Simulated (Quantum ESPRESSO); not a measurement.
# Bands by layer and vacuum level of the (110) face of CsCl-type AlCo (16-atom slab), part 3 of 6

Wanted: the bands by layer, the work function or ionisation potential, and valence spectra of the (110) face of CsCl-type AlCo (16-atom slab).

Quantum ESPRESSO 7.5; DFT, PBEsol, plane waves, ultrasoft GBRV pseudopotentials, scalar-relativistic.

So far, work function, upper face (eV): step 4 (planar potential and vacuum level) 5.02.

### 5. Projected DOS and spectra

projwfc.x splits the states by atom and shell, which the spectra need, since each shell has its own cross section.

The input, projwfc.in:

```
&projwfc
  prefix = 'pes'
  outdir = './tmp'
  filpdos = 'pes'
  ngauss = 0
  degauss = 0.01102
  DeltaE = 0.05
  Emin = -24.5
  Emax = 17.5
/
```

On the command line:

```bash
> OMP_NUM_THREADS=1 mpirun -n 4 projwfc.x -in projwfc.in > projwfc.out
```

Output:

```text
[banner, memory and clock lines left out]
Program PROJWFC v.7.5 starts

          URL

     ./tmp/pes.save/

     IMPORTANT: XC functional enforced from input :
     Exchange-correlation= PBESOL
                           (   1   4  10   8   0   0   0)
     Any further DFT definition will be discarded
     Please, verify this is what you really want

     Check: negative core charge=   -0.000017

     negative rho (up, down):  9.636E-05 9.642E-05

     Gaussian broadening (read from input): ngauss,degauss=   0    0.011020

     Calling projwave ....
     one sub-group per band group will be used

     linear algebra parallelized on   4 procs

  Problem Sizes
  natomwfc =          136
  nx       =           68
  nbnd     =           97
  nkstot   =           96
  npwx     =         2537
  nkb      =          216

     Atomic states used for projection
     (read from pseudopotential files):

     state #   1: atom   1 (Al ), wfc  1 (l=0 m= 1)
     state #   2: atom   1 (Al ), wfc  2 (l=1 m= 1)
     state #   3: atom   1 (Al ), wfc  2 (l=1 m= 2)
     state #   4: atom   1 (Al ), wfc  2 (l=1 m= 3)
     state #   5: atom   2 (Co ), wfc  1 (l=0 m= 1)
     state #   6: atom   2 (Co ), wfc  2 (l=1 m= 1)
     state #   7: atom   2 (Co ), wfc  2 (l=1 m= 2)
     state #   8: atom   2 (Co ), wfc  2 (l=1 m= 3)
     state #   9: atom   2 (Co ), wfc  3 (l=2 m= 1)
     state #  10: atom   2 (Co ), wfc  3 (l=2 m= 2)
     state #  11: atom   2 (Co ), wfc  3 (l=2 m= 3)
     state #  12: atom   2 (Co ), wfc  3 (l=2 m= 4)
     state #  13: atom   2 (Co ), wfc  3 (l=2 m= 5)
     state #  14: atom   2 (Co ), wfc  4 (l=0 m= 1)
     state #  15: atom   2 (Co ), wfc  5 (l=1 m= 1)
     state #  16: atom   2 (Co ), wfc  5 (l=1 m= 2)
     state #  17: atom   2 (Co ), wfc  5 (l=1 m= 3)
     state #  18: atom   3 (Al ), wfc  1 (l=0 m= 1)
     state #  19: atom   3 (Al ), wfc  2 (l=1 m= 1)
     state #  20: atom   3 (Al ), wfc  2 (l=1 m= 2)
     state #  21: atom   3 (Al ), wfc  2 (l=1 m= 3)
     state #  22: atom   4 (Co ), wfc  1 (l=0 m= 1)
     state #  23: atom   4 (Co ), wfc  2 (l=1 m= 1)
     state #  24: atom   4 (Co ), wfc  2 (l=1 m= 2)
[...]
state #  35: atom   5 (Al ), wfc  1 (l=0 m= 1)
     state #  36: atom   5 (Al ), wfc  2 (l=1 m= 1)
     state #  37: atom   5 (Al ), wfc  2 (l=1 m= 2)
     state #  38: atom   5 (Al ), wfc  2 (l=1 m= 3)
[...]
state #  52: atom   7 (Al ), wfc  1 (l=0 m= 1)
     state #  53: atom   7 (Al ), wfc  2 (l=1 m= 1)
     state #  54: atom   7 (Al ), wfc  2 (l=1 m= 2)
     state #  55: atom   7 (Al ), wfc  2 (l=1 m= 3)
[...]
state # 103: atom  13 (Al ), wfc  1 (l=0 m= 1)
     state # 104: atom  13 (Al ), wfc  2 (l=1 m= 1)
     state # 105: atom  13 (Al ), wfc  2 (l=1 m= 2)
     state # 106: atom  13 (Al ), wfc  2 (l=1 m= 3)
[...]
state # 120: atom  15 (Al ), wfc  1 (l=0 m= 1)
     state # 121: atom  15 (Al ), wfc  2 (l=1 m= 1)
     state # 122: atom  15 (Al ), wfc  2 (l=1 m= 2)
     state # 123: atom  15 (Al ), wfc  2 (l=1 m= 3)
[...]
state # 129: atom  16 (Co ), wfc  3 (l=2 m= 2)
     state # 130: atom  16 (Co ), wfc  3 (l=2 m= 3)
     state # 131: atom  16 (Co ), wfc  3 (l=2 m= 4)
     state # 132: atom  16 (Co ), wfc  3 (l=2 m= 5)
     state # 133: atom  16 (Co ), wfc  4 (l=0 m= 1)
     state # 134: atom  16 (Co ), wfc  5 (l=1 m= 1)
     state # 135: atom  16 (Co ), wfc  5 (l=1 m= 2)
     state # 136: atom  16 (Co ), wfc  5 (l=1 m= 3)

 k =   0.0000000000  0.0000000000  0.0000000000
==== e(   1) =   -88.97792 eV ====
     psi = 0.470*[#  56]+0.470*[#  73]+0.009*[#  36]+0.009*[#  87]+0.007*[#  53]
          +0.007*[#  70]+0.006*[#  52]+0.006*[#  69]+0.002*[#  49]+0.002*[# 100]
          +0.002*[#  35]+0.002*[#  86]+0.001*[#  65]+0.001*[#  66]+0.001*[#  82]
          +0.001*[#  83]
    |psi|^2 = 1.000
==== e(   2) =   -88.97431 eV ====
     psi = 0.482*[#  56]+0.482*[#  73]+0.008*[#  53]+0.008*[#  70]+0.005*[#  36]
          +0.005*[#  87]+0.002*[#  65]+0.002*[#  82]+0.001*[#  66]+0.001*[#  83]

    |psi|^2 = 1.000
==== e(   3) =   -88.92543 eV ====
     psi = 0.478*[#  39]+0.478*[#  90]+0.007*[#  19]+0.007*[# 104]+0.006*[#  53]
          +0.006*[#  70]+0.003*[#  35]+0.003*[#  86]+0.002*[#  52]+0.002*[#  69]
          +0.001*[#  32]+0.001*[#  48]+0.001*[#  99]+0.001*[# 117]+0.001*[#  18]
          +0.001*[# 103]
    |psi|^2 = 1.000
==== e(   4) =   -88.92542 eV ====
     psi = 0.475*[#  39]+0.475*[#  90]+0.009*[#  53]+0.009*[#  70]+0.006*[#  19]
          +0.006*[# 104]+0.002*[#  66]+0.002*[#  83]+0.002*[#  35]+0.002*[#  48]
          +0.002*[#  86]+0.002*[#  99]+0.001*[#  56]+0.001*[#  73]+0.001*[#  32]
          +0.001*[# 117]
    |psi|^2 = 1.000
==== e(   5) =   -88.76789 eV ====
     psi = 0.478*[#  22]+0.478*[# 107]+0.008*[#  36]+0.008*[#  87]+0.005*[#   2]
          +0.005*[# 121]+0.002*[#  18]+0.002*[# 103]+0.001*[#  49]+0.001*[# 100]
          +0.001*[#  31]+0.001*[# 116]+0.001*[#   1]+0.001*[#  35]+0.001*[#  86]
          +0.001*[# 120]
    |psi|^2 = 1.000
==== e(   6) =   -88.76789 eV ====
     psi = 0.479*[#  22]+0.479*[# 107]+0.007*[#  36]+0.007*[#  87]+0.005*[#   2]
          +0.005*[# 121]+0.003*[#  18]+0.003*[# 103]+0.001*[#   1]+0.001*[#  31]
          +0.001*[#  49]+0.001*[# 100]+0.001*[#  35]+0.001*[#  86]+0.001*[# 116]
          +0.001*[# 120]
    |psi|^2 = 1.000
==== e(   7) =   -88.43438 eV ====
     psi = 0.483*[#   5]+0.483*[# 124]+0.009*[#  19]+0.009*[# 104]+0.003*[#   1]
          +0.003*[# 120]+0.002*[#  32]+0.002*[# 117]+0.001*[#  18]+0.001*[# 103]

    |psi|^2 = 1.000
==== e(   8) =   -88.43438 eV ====
     psi = 0.483*[#   5]+0.483*[# 124]+0.009*[#  19]+0.009*[# 104]+0.003*[#   1]
          +0.003*[# 120]+0.001*[#  18]+0.002*[#  32]+0.001*[# 103]+0.002*[# 117]

    |psi|^2 = 1.000
==== e(   9) =   -52.45172 eV ====
     psi = 0.475*[#  59]+0.475*[#  76]+0.019*[#  42]+0.019*[#  93]+0.005*[#  55]
          +0.005*[#  72]
    |psi|^2 = 1.000
==== e(  10) =   -52.45084 eV ====
     psi = 0.481*[#  57]+0.481*[#  74]+0.014*[#  40]+0.014*[#  91]+0.004*[#  53]
          +0.004*[#  70]
    |psi|^2 = 1.000
==== e(  11) =   -52.43097 eV ====
     psi = 0.451*[#  59]+0.451*[#  76]+0.045*[#  42]+0.045*[#  93]+0.003*[#  55]
          +0.003*[#  72]
    |psi|^2 = 1.000
==== e(  12) =   -52.42986 eV ====
     psi = 0.465*[#  57]+0.465*[#  74]+0.032*[#  40]+0.032*[#  91]+0.002*[#  36]
          +0.002*[#  87]
    |psi|^2 = 1.000
==== e(  13) =   -52.41418 eV ====
     psi = 0.496*[#  58]+0.496*[#  75]+0.002*[#  67]+0.002*[#  84]+0.001*[#  54]
          +0.001*[#  71]
    |psi|^2 = 1.000
==== e(  14) =   -52.41013 eV ====
[...]
+0.007*[#  68]+0.007*[#  85]+0.001*[#  25]+0.001*[# 110]
[...]
+0.002*[#   9]+0.002*[# 128]+0.001*[#  46]+0.001*[#  97]
[...]
+0.001*[#  32]+0.001*[#  35]+0.001*[#  86]+0.001*[# 117]
[...]
+0.001*[#  53]+0.001*[#  70]+0.001*[#  52]+0.001*[#  69]
[...]
+0.001*[#  49]+0.001*[# 100]
[...]
+0.009*[# 112]+0.002*[#  37]+0.002*[#  88]
[...]
+0.022*[# 115]+0.001*[#  13]+0.001*[# 132]
[...]
+0.002*[#  32]+0.002*[# 117]
[...]
+0.002*[#  67]+0.002*[#  84]+0.001*[#  10]+0.001*[# 129]
[...]
+0.085*[#  81]+0.008*[#  13]+0.008*[# 132]
[...]
+0.001*[#  67]+0.001*[#  84]+0.001*[# 101]
[...]
+0.125*[#  98]+0.025*[#  13]+0.025*[# 132]
[...]
+0.002*[#  50]+0.002*[# 101]+0.002*[#  54]+0.002*[#  71]
[...]
+0.052*[# 132]+0.007*[#  47]+0.007*[#  98]
[...]
+0.003*[#  36]+0.003*[#  87]
[...]
+0.004*[#  54]+0.004*[#  71]+0.002*[#   3]+0.002*[# 122]
[...]
+0.084*[# 132]+0.034*[#  64]+0.034*[#  81]
[...]
+0.056*[# 115]+0.054*[#  13]+0.054*[# 132]
[...]
+0.001*[#  62]+0.001*[#  79]+0.001*[#  68]+0.001*[#  85]
[...]
+0.002*[#  55]+0.002*[#  72]+0.001*[#  68]+0.001*[#  85]
[...]
+0.004*[#  34]+0.004*[# 119]
[...]
+0.008*[#  21]+0.008*[# 106]+0.007*[#  34]+0.007*[# 119]
[...]
+0.004*[#  60]+0.004*[#  77]+0.002*[#   9]+0.002*[# 128]
[...]
+0.002*[#  31]+0.002*[# 116]+0.001*[#  63]+0.001*[#  80]
[...]
+0.002*[#  15]+0.002*[# 134]
[...]
+0.008*[#  68]+0.008*[#  85]
[...]
k =   0.0000000000  0.0707106562  0.0000000000
[...]
+0.001*[#  66]+0.001*[#  83]
[...]
+0.001*[#  18]+0.001*[# 103]
[...]
+0.001*[#  18]+0.001*[# 103]
[...]
psi = 0.496*[#  58]+0.496*[#  75]+0.003*[#  67]+0.003*[#  84]
[...]
+0.002*[#  25]+0.002*[# 110]
[...]
+0.002*[#  25]+0.002*[# 110]
[...]
psi = 0.496*[#  41]+0.496*[#  92]+0.003*[#  50]+0.003*[# 101]
[...]
psi = 0.496*[#  41]+0.496*[#  92]+0.003*[#  50]+0.003*[# 101]
[...]
psi = 0.493*[#  23]+0.493*[# 108]+0.002*[#  40]+0.002*[#  91]
[...]
psi = 0.493*[#  23]+0.493*[# 108]+0.002*[#  40]+0.002*[#  91]
[...]
psi = 0.497*[#  24]+0.497*[# 109]+0.003*[#  33]+0.003*[# 118]
[...]
psi = 0.497*[#  24]+0.497*[# 109]+0.003*[#  33]+0.003*[# 118]
[...]
psi = 0.497*[#   7]+0.497*[# 126]+0.003*[#  16]+0.003*[# 135]
[...]
psi = 0.497*[#   7]+0.497*[# 126]+0.003*[#  16]+0.003*[# 135]
[...]
psi = 0.495*[#   8]+0.495*[# 127]+0.004*[#   4]+0.004*[# 123]
[...]
psi = 0.495*[#   8]+0.495*[# 127]+0.004*[#   4]+0.004*[# 123]
[...]
psi = 0.497*[#   6]+0.497*[# 125]
[...]
psi = 0.497*[#   6]+0.497*[# 125]
[...]
+0.001*[#  22]+0.001*[# 107]
[...]
+0.002*[#  53]+0.002*[#  70]
[...]
+0.004*[# 105]+0.001*[#   3]+0.001*[# 122]
[...]
+0.002*[# 105]+0.002*[#  13]+0.002*[# 132]
[...]
+0.003*[#  20]+0.003*[# 105]+0.001*[#  64]+0.001*[#  81]
[...]
+0.001*[#  36]+0.001*[#  87]+0.001*[#  63]+0.001*[#  80]
[...]
+0.001*[#   1]+0.001*[#  31]+0.001*[# 116]+0.001*[# 120]
[...]
+0.002*[#  87]+0.001*[#  31]+0.001*[# 116]
[...]
+0.001*[#  22]+0.001*[# 107]+0.001*[#  55]+0.001*[#  72]
[...]
+0.001*[# 104]
[...]
+0.001*[# 111]
[...]
+0.002*[# 114]+0.001*[#  12]+0.001*[# 131]
[...]
k =   0.0000000000  0.1414213124  0.0000000000
[...]
+0.001*[# 100]
[...]
+0.007*[#  70]+0.006*[#  19]+0.006*[# 104]+0.003*[#  48]+0.003*[#  
[... cut ...]
[...]
+0.001*[# 121]
[...]
+0.001*[# 104]
[...]
+0.001*[#  45]
[...]
+0.001*[#  97]+0.001*[# 113]
[...]
+0.001*[#  32]+0.001*[# 117]
[...]
+0.001*[#  32]+0.001*[# 117]+0.001*[#  45]+0.001*[#  96]
[...]
+0.002*[#  64]+0.002*[#  81]+0.001*[#  16]+0.001*[# 135]
[...]
+0.005*[#   4]+0.005*[# 123]+0.001*[#  58]+0.001*[#  75]
[...]
+0.001*[#  32]+0.001*[# 117]+0.001*[# 131]
[...]
+0.003*[#  15]+0.003*[# 134]
[...]
+0.001*[#  92]+0.001*[# 121]
[...]
+0.002*[#  64]+0.002*[#  81]+0.001*[#  16]+0.001*[# 135]
[...]
+0.001*[#  30]+0.001*[# 115]
[...]
+0.001*[#  83]+0.001*[#  43]+0.001*[#  94]
[...]
==== e(  58) =     3.45293 eV ====
     psi = 0.208*[#  45]+0.208*[#  96]+0.107*[#  28]+0.107*[# 113]+0.033*[#   3]
[...]
+0.001*[# 134]
    |psi|^2 = 0.990
==== e(  59) =     3.52237 eV ====
     psi = 0.191*[#  28]+0.191*[# 113]+0.115*[#  45]+0.115*[#  96]+0.069*[#  62]
[...]
+0.001*[# 105]
    |psi|^2 = 0.991
==== e(  60) =     3.59241 eV ====
     psi = 0.117*[#  62]+0.117*[#  79]+0.096*[#  28]+0.096*[# 113]+0.055*[#  11]
[...]
+0.001*[#  51]+0.001*[# 102]
    |psi|^2 = 0.989
==== e(  61) =     3.93664 eV ====
     psi = 0.109*[#  11]+0.109*[# 130]+0.091*[#  29]+0.091*[# 114]+0.076*[#  63]
[...]
+0.001*[# 128]+0.001*[#  32]+0.001*[# 117]
    |psi|^2 = 0.987
==== e(  62) =     3.97052 eV ====
     psi = 0.165*[#  27]+0.165*[# 112]+0.084*[#  13]+0.084*[# 132]+0.074*[#  47]
[...]
+0.001*[# 118]+0.001*[# 135]
    |psi|^2 = 0.985
==== e(  63) =     4.01520 eV ====
     psi = 0.111*[#  64]+0.111*[#  81]+0.076*[#  30]+0.076*[# 115]+0.072*[#  13]
[...]
+0.006*[# 120]+0.003*[#  47]+0.003*[#  98]
    |psi|^2 = 0.986
==== e(  64) =     4.13176 eV ====
     psi = 0.233*[#  43]+0.233*[#  94]+0.118*[#  46]+0.118*[#  97]+0.077*[#  60]
[...]
+0.003*[# 133]+0.003*[#  34]+0.003*[# 119]+0.002*[#  45]+0.002*[#  62]
          +0.002*[#  79]+0.002*[#  96]+0.001*[#  20]+0.002*[#  49]+0.002*[# 100]
          +0.001*[# 105]+0.001*[#  48]+0.001*[#  99]+0.001*[#  51]+0.001*[# 102]

    |psi|^2 = 0.984
==== e(  65) =     4.15112 eV ====
     psi = 0.216*[#  60]+0.216*[#  77]+0.149*[#  63]+0.149*[#  80]+0.043*[#  43]
          +0.043*[#  94]+0.039*[#  46]+0.039*[#  97]+0.014*[#  28]+0.014*[# 113]
          +0.004*[#  65]+0.004*[#  82]+0.004*[#  45]+0.004*[#  62]+0.004*[#  79]
          +0.004*[#  96]+0.003*[#   3]+0.003*[# 122]+0.003*[#  29]+0.003*[# 114]
          +0.002*[#  32]+0.002*[# 117]+0.002*[#  49]+0.002*[#   9]+0.002*[#  48]
          +0.002*[#  99]+0.002*[# 100]+0.002*[# 128]+0.002*[#  17]+0.002*[# 136]
          +0.001*[#  31]+0.001*[# 116]
    |psi|^2 = 0.987
==== e(  66) =
```

Wall time 17 s (4 MPI ranks of Arm Neoverse V1, shared host).

Numbers from this step:

| Item | Value |
| --- | --- |
| zero of energy | Fermi level |
| share of occupied states in no projected shell | 0.0081 of the occupied states in the window |
| DOS at the Fermi level | 7.940 states/eV/cell |

The DOS has structure finer than the step of the table below, so its rows give means over 0.5 eV, whole bins alone (the curve runs from -13.0 to 3.63 eV). Peaks (eV: height): total -2.57: 17.7, -1.37: 41.4; Co 3d -1.37: 37.1; Al 3p -3.37: 3.16, -1.47: 1.77, 1.13: 1.21; Co 4p -6.57: 1.46, -2.67: 1.81, -1.27: 1.69, 1.13: 1.61; Al 3s -8.77: 0.490, -7.57: 0.658, -5.37: 1.21, -1.67: 0.287.

Table of DOS by E, zero at the Fermi level; means over each step; values in states/eV/cell:

| E (eV) | total | Co 3d | Al 3p | Co 4p | Al 3s | Co 4s |
| --- | --- | --- | --- | --- | --- | --- |
| -12.0 | 0 | 0 | 0 | 0 | 0 | 0 |
| -11.5 | 0.00864 | 0 | 5.4e-4 | 4.5e-4 | 0.00381 | 0.00378 |
| -11.0 | 0.338 | 9.7e-5 | 0.0376 | 0.0315 | 0.134 | 0.133 |
| -10.5 | 0.802 | 9.1e-4 | 0.148 | 0.127 | 0.260 | 0.262 |
| -10.0 | 1.13 | 0.00331 | 0.263 | 0.236 | 0.308 | 0.310 |
| -9.5 | 1.49 | 0.00879 | 0.393 | 0.368 | 0.357 | 0.354 |
| -9.0 | 1.79 | 0.0199 | 0.502 | 0.495 | 0.392 | 0.373 |
| -8.5 | 2.04 | 0.0363 | 0.593 | 0.612 | 0.415 | 0.376 |
| -8.0 | 2.19 | 0.0624 | 0.629 | 0.689 | 0.434 | 0.359 |
| -7.5 | 2.94 | 0.123 | 0.833 | 0.978 | 0.569 | 0.422 |
| -7.0 | 2.86 | 0.189 | 0.745 | 0.998 | 0.574 | 0.336 |
| -6.5 | 3.81 | 0.372 | 0.896 | 1.35 | 0.815 | 0.357 |
| -6.0 | 4.20 | 0.682 | 0.946 | 1.33 | 0.930 | 0.300 |
| -5.5 | 5.13 | 1.30 | 1.13 | 1.21 | 1.15 | 0.315 |
| -5.0 | 4.81 | 1.44 | 1.28 | 0.931 | 0.812 | 0.335 |
| -4.5 | 5.12 | 1.73 | 1.53 | 0.893 | 0.548 | 0.408 |
| -4.0 | 7.51 | 3.13 | 2.25 | 1.12 | 0.367 | 0.597 |
| -3.5 | 11.2 | 5.93 | 3.03 | 1.34 | 0.304 | 0.537 |
| -3.0 | 14.3 | 9.50 | 2.74 | 1.49 | 0.147 | 0.241 |
| -2.5 | 15.4 | 11.2 | 2.32 | 1.47 | 0.0932 | 0.156 |
| -2.0 | 19.0 | 15.7 | 1.27 | 1.18 | 0.156 | 0.435 |
| -1.5 | 34.4 | 30.4 | 1.62 | 1.43 | 0.219 | 0.414 |
| -1.0 | 32.0 | 28.9 | 0.992 | 1.55 | 0.0642 | 0.230 |
| -0.5 | 15.5 | 13.6 | 0.571 | 1.09 | 0.0263 | 0.127 |
| 0.0 | 8.41 | 6.44 | 0.701 | 0.953 | 0.0303 | 0.248 |
| 0.5 | 10.0 | 7.18 | 1.10 | 1.28 | 0.0756 | 0.359 |
| 1.0 | 7.04 | 4.11 | 1.12 | 1.43 | 0.121 | 0.228 |
| 1.5 | 4.88 | 2.25 | 1.02 | 1.32 | 0.112 | 0.146 |
| 2.0 | 3.62 | 1.38 | 0.925 | 1.12 | 0.0839 | 0.0856 |
| 2.5 | 2.48 | 0.762 | 0.691 | 0.812 | 0.0623 | 0.130 |
| 3.0 | 4.31 | 1.08 | 0.795 | 1.18 | 0.324 | 0.853 |

Sums over each group's atoms; a table of it gives point samples, which can step over narrow peaks. Table of DOS of the group by E, zero at the Fermi level; 7 of 25 lines; values in states/eV:

| E (eV) | other layers: Co 3d | middle: Co 3d | layer 3: Co 3d | layer 1: Co 3d | layer 2: Co 3d | other layers: Al 3p | other layers: Co 4p |
| --- | --- | --- | --- | --- | --- | --- | --- |
| -11.5 | 0 | 0 | 0 | 0 | 0 | 5.7e-5 | 4.8e-5 |
| -11.0 | 2.8e-5 | 1.7e-5 | 9.9e-6 | 8.3e-6 | 9.7e-6 | 0.0116 | 0.00974 |
| -10.5 | 2.7e-4 | 2.4e-4 | 1.2e-4 | 5.5e-5 | 8.6e-5 | 0.0382 | 0.0330 |
| -10.0 | 9.6e-4 | 0.00124 | 3.8e-4 | 2.2e-4 | 3.6e-4 | 0.0818 | 0.0735 |
| -9.5 | 0.00301 | 0.00354 | 0.00141 | 6.3e-4 | 9.7e-4 | 0.145 | 0.136 |
| -9.0 | 0.00650 | 0.00636 | 0.00301 | 0.00156 | 0.00192 | 0.183 | 0.180 |
| -8.5 | 0.0103 | 0.00984 | 0.00503 | 0.00216 | 0.00312 | 0.176 | 0.181 |
| -8.0 | 0.0200 | 0.0190 | 0.00993 | 0.00434 | 0.00576 | 0.211 | 0.229 |
| -7.5 | 0.0451 | 0.0417 | 0.0219 | 0.00925 | 0.0139 | 0.319 | 0.372 |
| -7.0 | 0.0628 | 0.0580 | 0.0277 | 0.0129 | 0.0221 | 0.273 | 0.357 |
| -6.5 | 0.124 | 0.137 | 0.0514 | 0.0275 | 0.0449 | 0.340 | 0.515 |
| -6.0 | 0.225 | 0.224 | 0.0960 | 0.0426 | 0.0865 | 0.350 | 0.503 |
| -5.5 | 0.444 | 0.401 | 0.193 | 0.0751 | 0.176 | 0.384 | 0.449 |
| -5.0 | 0.505 | 0.388 | 0.194 | 0.0979 | 0.213 | 0.450 | 0.353 |
| -4.5 | 0.654 | 0.408 | 0.253 | 0.140 | 0.261 | 0.547 | 0.304 |
| -4.0 | 0.955 | 1.12 | 0.474 | 0.129 | 0.353 | 0.745 | 0.394 |
| -3.5 | 2.04 | 1.88 | 0.867 | 0.343 | 0.825 | 1.13 | 0.491 |
| -3.0 | 3.25 | 3.23 | 1.52 | 0.516 | 1.21 | 1.01 | 0.513 |
| -2.5 | 4.35 | 3.22 | 1.77 | 1.02 | 1.56 | 1.01 | 0.584 |
| -2.0 | 5.69 | 4.51 | 1.89 | 1.89 | 1.91 | 0.506 | 0.476 |
| -1.5 | 10.9 | 9.12 | 4.49 | 2.86 | 3.52 | 0.696 | 0.547 |
| -1.0 | 11.5 | 6.09 | 3.34 | 4.22 | 3.93 | 0.428 | 0.624 |
| -0.5 | 6.29 | 0.917 | 0.617 | 4.05 | 1.62 | 0.245 | 0.411 |
| 0.0 | 2.51 | 1.19 | 0.593 | 1.21 | 0.704 | 0.304 | 0.398 |
| 0.5 | 2.63 | 2.30 | 1.04 | 0.776 | 0.807 | 0.405 | 0.514 |
| 1.0 | 1.67 | 0.759 | 0.520 | 0.576 | 0.573 | 0.467 | 0.584 |
| 1.5 | 0.839 | 0.502 | 0.252 | 0.291 | 0.296 | 0.389 | 0.491 |
| 2.0 | 0.544 | 0.273 | 0.136 | 0.211 | 0.197 | 0.375 | 0.416 |
| 2.5 | 0.267 | 0.165 | 0.0827 | 0.0934 | 0.0904 | 0.250 | 0.284 |
| 3.0 | 0.420 | 0.261 | 0.126 | 0.165 | 0.130 | 0.340 | 0.461 |

(Part 3 of 6 ends here.)

[Logs are printed without paths, hosts, clocks, repeated set-up lines and the standing remarks that a program may print on its own settings, such as how far it seeks lower states.]

[Hosts, paths, dates, database ids (printed as entryN), source tags and the programs' standing remarks are cut or masked in the printed files.]

[Maps of the electrostatic potential energy from the unnamed code leave out the sawtooth potential of an applied field or a dipole correction, so their vacuum need not be flat; work functions include it.]
